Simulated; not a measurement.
# LiTaO3 (R3c): H_i (bond centre, by O), q = 0, part 2 of 2

Wanted: the geometry of H_i (bond centre, by O) at charge 0 in LiTaO3 (R3c), and the states that it brings. We take a cell of 80 host atoms with 1 H put in.

Plane-wave PAW DFT, PBEsol; relaxation and single points of a defect supercell.

So far: The starting structure; Relaxing the atoms, PBEsol.

**3. Single point**

Level of this step: plane-wave PAW DFT, PBEsol; single point of a neutral defect supercell on the structure relaxed with PBEsol.

The relaxed structure is kept and the sampling changed to a 2×2×2 shifted mesh. This run also reports how far each state near the gap is spread, and the spin density at the nuclei.

The sampling is now a 2×2×2 shifted mesh.

File q0_M1.point/input.yaml:

```yaml
crystal:
  checkpoint: "../q0_M1.relax.run"
  host: checkpoint
basis:
  ecutwfc: 420
  xc_grid: 2
hamiltonian:
  xc: pbesol
kpoints:
  mp_grid: { grid: [2, 2, 2], shift: [0.5, 0.5, 0.5] }
magnetization:
  spin_polarized: true
  initial_magnetization: 1
  spin_locking: { lock_magnetization: hard }
scf:
  occupations: { method: fermi_dirac, width: 0.01 }
  max_iter: 80
output:
  forces: true
  eigenvalues: true
  charged_corrections:
    epsilon: [5.06, 5.06, 5.17]
    static_epsilon: [42.66, 42.66, 37.55]
    defect_position: [0.591548, 0.430982, 0.528446]
  eigenstates: { localisation: true }
  populations: true
  efg: {}
checkpoint:
  read: "../q0_M1.relax.run"
  write: "../q0_M1.point.run"
  compress: false
  write_wavefunctions: false
  write_every: 100000
```

Started as:

```sh
$ dft run input.yaml --threads 4 --pin off --max-ram 7536MiB --backend cpu --events-out ev --progress --plain --runs-dir out
```

Numbers of over 12 decimals in the logs are rounded to 6 here.

Log:

```text
[...]
crystal.checkpoint: the structure is that of <dir>, a `relax` run, at its step 31: its result, under pbesol at a charge of 0 e; 81 atoms read, 0 with a starting moment; crystal.structure_sha256 for this input is
Ta: output.efg is read without spin–orbit coupling, which moves field gradients at and beside such atoms by some per cent and up to a factor of two; PAW files take it under magnetization.noncollinear and magnetization.spin_orbit
[...]
Crystal: 81 atoms, lattice volume = 840.170 Å³
Basis set: ecut = 420 eV, 16399 PW (Γ), exchange–correlation on 150×150×150 points (8 copies of the dense FFT grid, shifted against one another)
Bands: 354, of which v1, the nominal top of the filled ones, is band 273 counted from 1 (272 counted from 0)
Symmetry: 1 space group operations
[...]
k-points: 4 of 8 (time reversal used)
[...]
Starting moments: Σ|m| = 1 μB on 81 of 81 sites; this step starts from the density that it was given
[...]
iter 1 solved again at ethr=1.40e-5 eV; its pass at ethr=3.10e-3 eV (dr2=7.62e-2 eV) is discarded
SCF iter   1: F=—  HF=-187184.933492 eV  |F-HF|=—  |Δ(HF+E_count)|=         —  Δρ=2.04e-3 (↑2.04e-3 ↓3.31e-4)  dr2=7.56e-2  dr2_m=7.93e-3  M=1.000 μB ∫|m|=1.164 μB  β_m=0.30  ethr=1.40e-5  ⟨swp⟩=7.1  Hψ=15875  notcnv=0
[...]
spin=Collinear: Kerker preconditioning applied to the charge; magnetization (m = ρ↑ − ρ↓) channel mixes plain (no charge-response kernel on spin).
SCF iter   2: F=—  HF=-187184.930804 eV  |F-HF|=—  |Δ(HF+E_count)|=   2.69e-3  Δρ=1.44e-3 (↑1.44e-3 ↓2.26e-4)  dr2=4.50e-2  dr2_m=3.83e-3  M=1.000 μB ∫|m|=1.153 μB  β_m=0.65  ethr=1.39e-5  ⟨swp⟩=1.5  Hψ=3079  notcnv=0
[...]
SCF iter  10: F=-187184.924594 eV  HF=-187184.924594 eV  |F-HF|=5.06e-9  |Δ(HF+E_count)|=   5.82e-9  Δρ=6.44e-7 (↑6.44e-7 ↓5.02e-7)  dr2=1.40e-8  dr2_m=3.36e-10  M=1.000 μB ∫|m|=1.135 μB  ethr=1.34e-11  ⟨swp⟩=3.0  Hψ=6284  notcnv=0
SCF 1 converged in 10 iterations: F = -187184.924594 eV  dr2 = 1.40e-8
[...]
SCF converged after 10 iterations
Stability checked in part: among states of this total moment the steps that led to this state did not find it unstable. No probe was made; neither looks for a lower state of another moment (fixed_total_moment; see scf.lower_state_search)
Magnetization: 1.0000 μB (273.0000 up, 272.0000 down)
Absolute magnetization: 1.1365 μB (∫|ρ↑−ρ↓|, with the PAW one-centre terms)
[...]
Per-site moments (μB) at R_I (Å): [(5.7252548848245965e-5, 0.840598), (4.992678157497843e-5, 0.828714), (0.045710, 0.788652), [... 78 left out ...]
Free energy (F): -187184.924594 eV
[...]
Internal energy: -187184.918963 eV  (E = F + TS)
E sigma→0 (E₀):  -187184.921779 eV
Entropy (-TS):   -0.005630 eV (-0.070 meV/atom)
Fermi energy:    11.584033 (↑ 11.606245, ↓ 9.610199) eV
[...]
--- Forces (eV/Å), atoms counted from 1 ---
  atom   1  Li     0.00141418     0.02347250     0.02393295
  atom   2  Li     0.00856864    -0.03427586    -0.00584656
  atom   3  Ta     0.03332401    -0.12566178     0.02731422
  [... 11 atoms left out ...]
  atom  15  O     -0.00724088     0.07763138     0.10099041
  [... 14 atoms left out ...]
  atom  30  O     -0.00502398     0.06204733     0.00466564
  [... 6 atoms left out ...]
  atom  37  O     -0.00415756     0.06170247     0.02178721
  [... 4 atoms left out ...]
  atom  42  Li    -0.00381973     0.01988744     0.01847136
  [... 6 atoms left out ...]
  atom  49  O      0.04290182     0.08162053    -0.06675607
  [... 4 atoms left out ...]
  atom  54  Ta    -0.06743363    -0.06915498    -0.07824466
  [... 1 atom left out ...]
  atom  56  O     -0.00000782     0.03167036    -0.03089108
  [... 11 atoms left out ...]
  atom  68  O     -0.00421755    -0.05210940     0.00633761
  [... 12 atoms left out ...]
  atom  81  H      0.01987180    -0.00157535    -0.00604080
  max |Σ_I F_I| component: 1.51e-5 eV/Å
--- PAW observables at the nuclei: V_zz in 10²¹ V/m², potentials from the cell's mean, atoms counted from 1 ---
  [... 4 lines on atoms farther from the defect left out ...]
  atom   3  Ta V_zz =   +14.655689   η = 0.7803   by run symmetry: allowed
            electrostatic potential = -14487.333439 V   contact ρ = 8144230.194356 e/Å³   contact ρ_s (e/Å³): all electrons -0.464277, valence -0.421400
  [... 22 lines on atoms farther from the defect left out ...]
  atom  15  O  V_zz =    +2.030594   η = 0.6668   by run symmetry: allowed
[...]
atom  30  O  V_zz =    -1.412965   η = 0.9766   by run symmetry: allowed
[...]
atom  37  O  V_zz =    +1.839196   η = 0.8676   by run symmetry: allowed
[...]
atom  42  Li V_zz =    +0.068840   η = 0.3120   by run symmetry: allowed
[...]
atom  49  O  V_zz =    +1.261321   η = 0.6806   by run symmetry: allowed
[...]
atom  54  Ta V_zz =   +16.511148   η = 0.4823   by run symmetry: allowed
[...]
atom  56  O  V_zz =    +8.185005   η = 0.6826   by run symmetry: allowed
[...]
atom  68  O  V_zz =    +1.437186   η = 0.5416   by run symmetry: allowed
[...]
atom  81  H  V_zz =    +2.692007   η = 0.0638   by run symmetry: allowed
[...]
--- Band table (eV; the first three rows and the last of 8) ---
[...]
[... further k-points left out ...]
--- Löwdin populations: 81 sites ---
  site symbol       q [e]    m [muB]
     0     Li      2.2805     0.0001
     1     Li      2.2770     0.0001
     2     Ta     11.3633     0.1178
  [... 11 atoms left out ...]
    14      O      6.7511    -0.0008
  [... 14 atoms left out ...]
    29      O      6.7018    -0.0059
  [... 6 atoms left out ...]
    36      O      6.7360    -0.0018
  [... 4 atoms left out ...]
    41     Li      2.2821     0.0001
  [... 6 atoms left out ...]
    48      O      6.7372    -0.0042
  [... 4 atoms left out ...]
    53     Ta     11.3422     0.0745
  [... 1 atom left out ...]
    55      O      6.7223     0.0004
  [... 11 atoms left out ...]
    67      O      6.7317    -0.0021
  [... 12 atoms left out ...]
    80      H      0.6498     0.0006
  spilling = 0.005304 (of n_electrons = 545.000000)
```

Wall time 4.6 min (4 threads of Arm Neoverse V1, shared host); peak memory 5.7 GiB.

Under PBEsol at a 2×2×2 shifted mesh the largest force component on this structure is 0.21 eV/Å, so it isn't at rest in these settings.

From eigenstates.tsv, first k-point; energies on the run's zero. The participation number counts the atoms that a state is spread over, of 81; bands count from 0.

```tsv
spin	band	energy (eV)	occupation	participation	largest share on	share
down	266	7.506	1.00	39.2	O65	0.05
down	267	7.514	1.00	38.4	O37	0.05
down	268	7.536	1.00	41.4	O6	0.05
down	269	7.565	1.00	30.6	O57	0.08
down	270	7.641	1.00	45.8	O47	0.04
down	271	7.663	1.00	41.6	O57	0.05
down	272	11.562	0.00	17.6	Ta44	0.10
down	273	11.650	0.00	31.0	Ta74	0.06
down	274	11.678	0.00	30.8	Ta73	0.06
down	275	11.701	0.00	30.0	Ta64	0.07
down	276	11.712	0.00	27.9	Ta23	0.07
up	268	7.536	1.00	41.5	O6	0.04
up	269	7.565	1.00	30.4	O57	0.08
up	270	7.642	1.00	45.7	O47	0.04
up	271	7.664	1.00	41.7	O57	0.05
up	272	11.421	1.00	16.4	Ta24	0.10
up	273	11.603	0.57	30.6	Ta74	0.06
up	274	11.630	0.08	28.8	Ta73	0.08
up	275	11.659	0.01	30.8	Ta64	0.06
up	276	11.681	0.00	26.4	Ta23	0.08
up	277	11.848	0.00	31.5	Ta43	0.06
up	278	12.052	0.00	30.8	Ta54	0.09
```

Löwdin populations of the atoms near the centre, and their excess over far atoms of the same element, which can also hold differences between inequivalent host sites (the log counts sites from 0):

```tsv
atom	distance from the centre (Å)	electrons	excess
O56	0.99	6.722	-0.013
Ta3	1.14	11.363	0.006
H81	1.60	0.650	-
O37	2.24	6.736	0.001
O49	2.25	6.737	0.002
O68	2.26	6.732	-0.003
O15	2.28	6.751	0.016
Li42	2.71	2.282	0.003
```

The largest moments in the atoms' spheres: Ta24 0.05, Ta73 0.05, Ta3 0.05, Ta44 0.04, Ta34 0.04, Ta13 0.04 μB.

Isotropic hyperfine couplings from the contact spin densities (Fermi contact term with core polarisation, no dipolar part), the largest:

```tsv
atom	isotope	distance from the centre (Å)	contact spin density (e/Å³)	A (MHz)
Ta73	181Ta	6.59	-0.521	-41.8
Ta24	181Ta	4.72	-0.508	-40.8
Ta3	181Ta	1.14	-0.464	-37.3
Ta44	181Ta	3.67	-0.456	-36.7
Ta34	181Ta	4.08	-0.438	-35.2
Ta13	181Ta	5.05	-0.411	-33.0
Ta63	181Ta	4.31	-0.348	-27.9
Ta54	181Ta	2.92	-0.277	-22.3
Ta74	181Ta	5.89	-0.104	-8.4
Ta4	181Ta	5.59	-0.0982	-7.9
```

From the caveats of place-levels on the PBEsol run of this state at a 2×2×2 shifted mesh, each cut to its opening words:

- charge 0 (1 μB): its sublattices stand up to 0.0270 Å off the host's, which by the two runs' forces adds about -0.04 eV to its energy against the host's, and moves the band [...]
- charge 0 (1 μB): its displacements don't fall off away from the defect: farther atoms stand 0.043 Å off the host's places
- charge 0 (1 μB): its moments are held at its close (magnetization.spin_locking), by a field of 0.022 eV a Bohr magneton, and its energy and levels are of the state that this [...]

**4. What came out**

| Quantity | Value |
| --- | --- |
| charge | 0 |
| total moment | 1.00 μB, locked in the input |
| energy gained in the first finished relaxation of this state as set up | 17.97 eV, from the start as set up |
| largest displacement from the places given at the start | 1.60 Å |
| neighbours of H81 | O 1.01, O 1.69, Li 2.27, Li 2.31, O 2.40, O 2.42 Å |
| states at the filling edge | filled in part |

At charge 0 the cell relaxes by 17.97 eV from its start (a figure that depends in part on that start) in its first finished relaxation; after the last one (PBEsol) atoms stand up to 1.60 Å from the places given at the start. place-levels (PBEsol) holds charge 0 at 1 μB, and puts (+1/0) at 3.74 eV and (0/−1) at 3.85 eV (with band filling) above the valence top, with a gap of 3.85 eV. The energy fell by 17.967 eV from the randomly displaced start; against the sites as typed, H81 ends farthest off, by 1.60 Å, once the mean shift is taken out. H81 ends 1.60 Å from where it was put, so the defect's name tells the start alone. Under PBEsol at a 2×2×2 shifted mesh, some levels at the filling edge are filled in part, under a smearing of 0.01 eV. Under PBEsol the spin or a carrier reads as spread out; as far as it is, those hyperfine couplings shrink as the cell grows and aren't those of a centre alone. What this leaves open: PBEsol makes the gap too small and tends to spread out bound carriers; spin–orbit coupling, which can matter with heavy atoms, is left out; force components of up to 0.21 eV/Å remain in a run at the final settings.

[Logs are printed without paths, hosts, clocks, repeated set-up lines and the standing remarks that a program may print on its own settings, such as how far it seeks lower states.]

[Hosts, paths, dates, database ids (printed as entryN), source tags and the programs' standing remarks are cut or masked in the printed files.]

[A defect's name tells the site on which it was built; relaxed atoms can leave that site.]

[For some hosts the program warned that the k-mesh of the response run may be too coarse for force constants and the static dielectric constant; such warnings are not shown here.]
